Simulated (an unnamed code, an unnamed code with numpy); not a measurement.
# CmCl3: doping and the phonons

Aim: how do added electrons or holes change the phonons of CmCl3?

Calculated with the unnamed code; DFT PBE+U, scalar-relativistic, plane waves, PAW.

Report form: the programs' logs are mostly left out.

In doubt: an open 5f shell, unless half filled, can sit in one of many states (steps 2, 3, 4, 5, 6, 7), so energies may not be the lowest and differences between runs may mislead.

### 1. The starting structure

It takes space group P6_3/m (No. 176, hexagonal). The conventional cell has a = 7.374 Å, b = 7.374 Å, c = 4.185 Å, α = 90.00°, β = 90.00°, γ = 120.00°. Cm has 9 Cl at 2.86 to 2.91 Å nearest. Cl has 3 Cm at 2.86 to 2.91 Å nearest. Farther neighbours and most contacts between anions are not listed.

### 2. The cell as tabulated

The cell keeps its given size, so that the results do not carry the functional's error in volume. The ions relax in it.

File input.yaml:

```yaml
crystal:
  lattice:
    - [7.3743, 0.0, 0.0]
    - [-3.68715, 6.386331, 0.0]
    - [0.0, 0.0, 4.185]
  atoms:
    - { symbol: Cm, position: [0.333333, 0.666667, 0.25], spin: 7.47 }
    - { symbol: Cm, position: [0.666667, 0.333333, 0.75], spin: 7.47 }
    - { symbol: Cl, position: [0.3882, 0.3018, 0.25] }
    - { symbol: Cl, position: [0.0864, 0.3882, 0.75] }
    - { symbol: Cl, position: [0.6982, 0.0864, 0.25] }
    - { symbol: Cl, position: [0.6118, 0.6982, 0.75] }
    - { symbol: Cl, position: [0.9136, 0.6118, 0.25] }
    - { symbol: Cl, position: [0.3018, 0.9136, 0.75] }
kpoints:
  mp_grid: { grid: [6, 6, 6] }
hamiltonian:
  xc: pbe
  hubbard: { sites: [{ species: Cm, l: f, u_eff: 4.0 }] }
scf:
  occupations: { method: gaussian, width: 0.02 }
output:
  forces: true
  stress: true
  eigenvalues: true
  populations: true
magnetization:
  spin_polarized: true
relax:
  adjacent_minimum: "off"
  f_tol: 0.001
  max_steps: 60
```

Launch:

```sh
dft run input.yaml --threads 4 --pin off --max-ram 9216MiB --backend cpu --events-out ev --progress --plain --runs-dir out
```

The job ended after 50 s (4 threads of Arm Neoverse V1, shared host; peak memory 1.1 GiB).

The steps of the relaxation:

```
step  energy less that of the first step (eV)  largest force component (eV/Å)
   1                                   0.0000                          0.0933
   2                                  -0.0007                          0.0842
   3                                  -0.0044                          0.0005
   4                                  -0.0044                          0.0005
```

The run keeps the 12 symmetry operations that it works with, so distortions that break them were not tested.

The atoms that moved most (Å):

| atom | dx | dy | dz | length |
| --- | --- | --- | --- | --- |
| Cl6 | 0.011 | 0.011 | 0.000 | 0.016 |
| Cl5 | 0.015 | -0.004 | 0.000 | 0.016 |
| Cl8 | -0.015 | 0.004 | 0.000 | 0.016 |
| Cl7 | -0.004 | 0.015 | 0.000 | 0.016 |
| Cl4 | 0.004 | -0.015 | 0.000 | 0.016 |
| Cl3 | -0.011 | -0.011 | 0.000 | 0.016 |

The relaxed structure:

```cif
data_structure
_symmetry_space_group_name_H-M 'P 1'
_symmetry_Int_Tables_number 1
_cell_length_a 7.3743
_cell_length_b 7.3743
_cell_length_c 4.1850
_cell_angle_alpha 90.000
_cell_angle_beta 90.000
_cell_angle_gamma 120.000
_cell_volume 197.09
loop_
_atom_site_label
_atom_site_type_symbol
_atom_site_fract_x
_atom_site_fract_y
_atom_site_fract_z
_atom_site_occupancy
Cm1 Cm 0.33333 0.66667 0.25000 1
Cm2 Cm 0.66667 0.33333 0.75000 1
Cl3 Cl 0.38581 0.30003 0.25000 1
Cl4 Cl 0.08578 0.38581 0.75000 1
Cl5 Cl 0.69997 0.08578 0.25000 1
Cl6 Cl 0.61419 0.69997 0.75000 1
Cl7 Cl 0.91422 0.61419 0.25000 1
Cl8 Cl 0.30003 0.91422 0.75000 1
```

This step gave:

```
free energy                         : -38882.3010 eV
magnetization                       : 14.00 μB
absolute magnetization              : 14.26 μB
site moments                        : 6.794, 6.794, -0.01596, -0.01596, -0.01596, -0.01596, -0.01596, -0.01596 μB
pressure                            : 1.962 GPa
energy per atom                     : -4860.2876 eV
volume per atom                     : 24.64 Å³/atom
gap by spin                         : 4.249, 4.358 eV
VBM k                               : 0, -0.5, 0
CBM k                               : 0, 0, 0
gap on the ground-state mesh        : 4.249 eV
direct gap on the ground-state mesh : 4.280 eV
```

Site moment by atom:

```csv
atom,site moment (μB)
Cm1,6.79
Cm2,6.79
Cl3,-0.02
Cl4,-0.02
Cl5,-0.02
Cl6,-0.02
Cl7,-0.02
Cl8,-0.02
```

The relaxation ends 0.6 meV an atom lower, with a largest force component of 5.3e-4 eV/Å.

### 3. Self-consistent run, charge -0.32 e/cell

A self-consistent run from these starting moments shows which magnetic state they lead to.

File input.yaml:

```yaml
crystal:
  lattice:
    - [7.374299922, 0.0, 0.0]
    - [-3.687149961, 6.3863310676, 0.0]
    - [0.0, 0.0, 4.185]
  atoms:
    - { symbol: Cm, position: [0.3333333333, 0.6666666667, 0.25], spin: 7.47 }
    - { symbol: Cm, position: [0.6666666667, 0.3333333333, 0.75], spin: 7.47 }
    - { symbol: Cl, position: [0.3858105318, 0.300028844, 0.25] }
    - { symbol: Cl, position: [0.0857816878, 0.3858105318, 0.75] }
    - { symbol: Cl, position: [0.699971156, 0.0857816878, 0.25] }
    - { symbol: Cl, position: [0.6141894682, 0.699971156, 0.75] }
    - { symbol: Cl, position: [0.9142183122, 0.6141894682, 0.25] }
    - { symbol: Cl, position: [0.300028844, 0.9142183122, 0.75] }
total_charge: -0.32
kpoints:
  mp_grid: { grid: [6, 6, 8] }
hamiltonian:
  xc: pbe
  hubbard: { sites: [{ species: Cm, l: f, u_eff: 4.0 }] }
scf:
  occupations: { method: fermi_dirac, width: 0.026 }
  n_extra_bands: 14
output:
  forces: true
  stress: true
  eigenvalues: true
  populations: true
magnetization:
  spin_polarized: true
```

Wall time 4.2 min (4 threads); peak memory 3.2 GiB.

Numbers from this step:

* free energy: -38879.1291 eV
* energy at zero smearing: -38879.1232 eV
* smearing term TS: 0.01175 eV
* magnetization: 13.68 μB
* absolute magnetization: 13.94 μB
* site moments: 6.636, 6.636, -0.01569, -0.01569, -0.01569, -0.01569, -0.01569, -0.01569 μB
* energy per atom: -4859.8904 eV

Site moment by atom:

```
atom  site moment (μB)
 Cm1              6.64
 Cm2              6.64
 Cl3             -0.02
 Cl4             -0.02
 Cl5             -0.02
 Cl6             -0.02
 Cl7             -0.02
 Cl8             -0.02
```

Force by atom:

```csv
atom,x (eV/Å),y (eV/Å),z (eV/Å),size
Cm1,0.0000,0.0000,0.0028,0.0028
Cm2,0.0000,0.0000,-0.0028,0.0028
Cl3,-0.0456,-0.0298,-0.0041,0.0547
Cl4,0.0030,-0.0544,0.0041,0.0547
Cl5,0.0487,-0.0246,-0.0041,0.0547
Cl6,0.0456,0.0298,0.0041,0.0547
Cl7,-0.0030,0.0544,-0.0041,0.0547
Cl8,-0.0487,0.0246,0.0041,0.0547
```

The cell carries a net spin moment of 13.68 μB and an absolute one of 13.94 μB.

### 4. Self-consistent run, charge -0.08 e/cell

The density is converged from the given moments; the state reached depends on that start.

input.yaml: that of step 3 with these lines changed.

```diff
@@ -14,3 +14,3 @@
     - { symbol: Cl, position: [0.300028844, 0.9142183122, 0.75] }
-total_charge: -0.32
+total_charge: -0.08
 kpoints:
```

Wall time 26 s (4 threads); peak memory 1.2 GiB; 99 s of CPU time.

The cell carries a net spin moment of 13.94 μB and an absolute one of 14.20 μB.

### 5. Ground state, charge 0 e/cell

input.yaml: that of step 4 with these lines changed.

```diff
@@ -14,3 +14,2 @@
     - { symbol: Cl, position: [0.300028844, 0.9142183122, 0.75] }
-total_charge: -0.08
 kpoints:
```

Wall time 24 s (4 threads); peak memory 1.2 GiB.

At this level the gap is 4.25 eV on the k-mesh of the self-consistent run, which can miss the band edges. The cell carries a net spin moment of 14.00 μB and an absolute one of 14.26 μB.

### 6. Self-consistent run, charge 0.08 e/cell

input.yaml: that of step 5 with these lines changed.

```diff
@@ -14,2 +14,3 @@
     - { symbol: Cl, position: [0.300028844, 0.9142183122, 0.75] }
+total_charge: 0.08
 kpoints:
```

Elapsed: 26 s, on 4 threads; peak memory 1.2 GiB; 99 s of CPU time.

The cell carries a net spin moment of 13.94 μB and an absolute one of 14.29 μB.

### 7. Ground state, charge 0.32 e/cell

input.yaml: that of step 6 with these lines changed.

```diff
@@ -14,3 +14,3 @@
     - { symbol: Cl, position: [0.300028844, 0.9142183122, 0.75] }
-total_charge: 0.08
+total_charge: 0.32
 kpoints:
```

Elapsed: 26 s, on 4 threads; peak memory 1.2 GiB; 100 s of CPU time.

The cell carries a net spin moment of 13.72 μB and an absolute one of 14.48 μB.

### 8. The series

This step: DFT PBE+U, scalar-relativistic, plane waves, PAW (unnamed code with numpy post-processing).

At the cell of the ground state; adiabatic phonons, no LO-TO term. Series, by row:

```csv
cell charge x on a uniform background (positive: holes) (e/cell),carriers (cm^-3),pressure change (GPa),gap between the band sets (eV),Fermi level - valence top (eV),largest force component (eV/Å),highest Γ mode (cm⁻¹),lowest optical Γ mode (cm⁻¹),lowest mode off Γ (cm⁻¹)
-0.32,1.62e21,0.471,-,-,0.0544,-,-,-
-0.08,4.06e20,0.093,-,-,0.0138,-,-,-
0,0,0,-,-,5.00e-4,-,-,-
0.08,4.06e20,0.05,-,-,0.0014,-,-,-
0.32,1.62e21,0.198,-,-,0.0099,-,-,-
```

### 9. Phonons, charge -0.32 e/cell

A run of this session that gave no result, listed at the end.

This step: DFT PBE+U, scalar-relativistic, plane waves, PAW (unnamed code).

input.yaml: that of step 7 with these lines changed.

```diff
@@ -14,3 +14,3 @@
     - { symbol: Cl, position: [0.300028844, 0.9142183122, 0.75] }
-total_charge: 0.32
+total_charge: -0.32
 kpoints:
@@ -22,6 +22,5 @@
   occupations: { method: fermi_dirac, width: 0.026 }
+  convergence: { dr2_threshold: 1.0e-10 }
   n_extra_bands: 14
 output:
-  forces: true
-  stress: true
   eigenvalues: true
@@ -30 +29,3 @@
   spin_polarized: true
+phonons:
+  method: dfpt
```

Run time: 13 min. Hardware: 4 threads; peak memory 6.3 GiB.

The run was cut off at the time limit after its SCF cycle had converged; no result of it is taken.

The program's message: “Warning: rende”

### 10. Phonons, charge -0.08 e/cell

input.yaml: that of step 9 with these lines changed.

```diff
@@ -14,3 +14,3 @@
     - { symbol: Cl, position: [0.300028844, 0.9142183122, 0.75] }
-total_charge: -0.32
+total_charge: -0.08
 kpoints:
```

Elapsed: 13 min, on 4 threads; peak memory 6.4 GiB.

The run was cut off at the time limit after its SCF cycle had converged; no result of it is taken.

The program's message: “Warning: rende”

### 11. Phonons, charge 0 e/cell

input.yaml: that of step 10 with these lines changed.

```diff
@@ -14,3 +14,2 @@
     - { symbol: Cl, position: [0.300028844, 0.9142183122, 0.75] }
-total_charge: -0.08
 kpoints:
```

Run time: 13 min. Hardware: 4 threads; peak memory 6.4 GiB.

The run was cut off at the time limit after its SCF cycle had converged; no result of it is taken.

The program's message: “Warning: rende”

### 12. Phonons, charge 0.08 e/cell

input.yaml: that of step 11 with these lines changed.

```diff
@@ -14,2 +14,3 @@
     - { symbol: Cl, position: [0.300028844, 0.9142183122, 0.75] }
+total_charge: 0.08
 kpoints:
```

Elapsed: 14 min, on 4 threads; peak memory 6.2 GiB.

The run was cut off at the time limit after its SCF cycle had converged; no result of it is taken.

The program's message: “Warning: rende”

### 13. Phonons, charge 0.32 e/cell

input.yaml: that of step 12 with these lines changed.

```diff
@@ -14,3 +14,3 @@
     - { symbol: Cl, position: [0.300028844, 0.9142183122, 0.75] }
-total_charge: 0.08
+total_charge: 0.32
 kpoints:
```

Elapsed: 15 min, on 4 threads; peak memory 6.2 GiB.

The run was cut off at the time limit after its SCF cycle had converged; no result of it is taken.

The program's message: “Warning: rende”

### 14. What came out

```json
{
  "cell charge x on a uniform background (positive: holes) (e/cell), first and last": "-0.32 and 0.32",
  "pressure change (GPa), first and last": "0.471 and 0.198",
  "largest force component (eV/Å), first and last": "0.0544 and 0.0099"
}
```

**Reading.** Frequencies are ranked by size, not followed by pattern, so where modes cross a single mode can soften far more than these figures show. Members whose phonon run failed have blanks; those runs are listed at the end. In the members of the series only the zone centre was solved for the phonons. The ions stay at the places of the neutral crystal. The added charge is neutralised by a uniform background, so no dopant atoms are present, and the pressure of such a cell depends on that convention. Spin–orbit coupling is left out, which can shift and split bands of the heavier elements. The magnetic state is the one reached from the typed moments and may not be the lowest. The cell carries a net moment that comes from the starting order; the ground state may order otherwise, with other bands.

[Launcher and loader lines and one remark on files are left out of these logs.]

[Logs are printed without paths, hosts, clocks, repeated set-up lines and the standing remarks that a program may print on its own settings, such as how far it seeks lower states.]

[Hosts, paths, dates, database ids (printed as entryN), source tags and the programs' standing remarks are cut or masked in the printed files.]
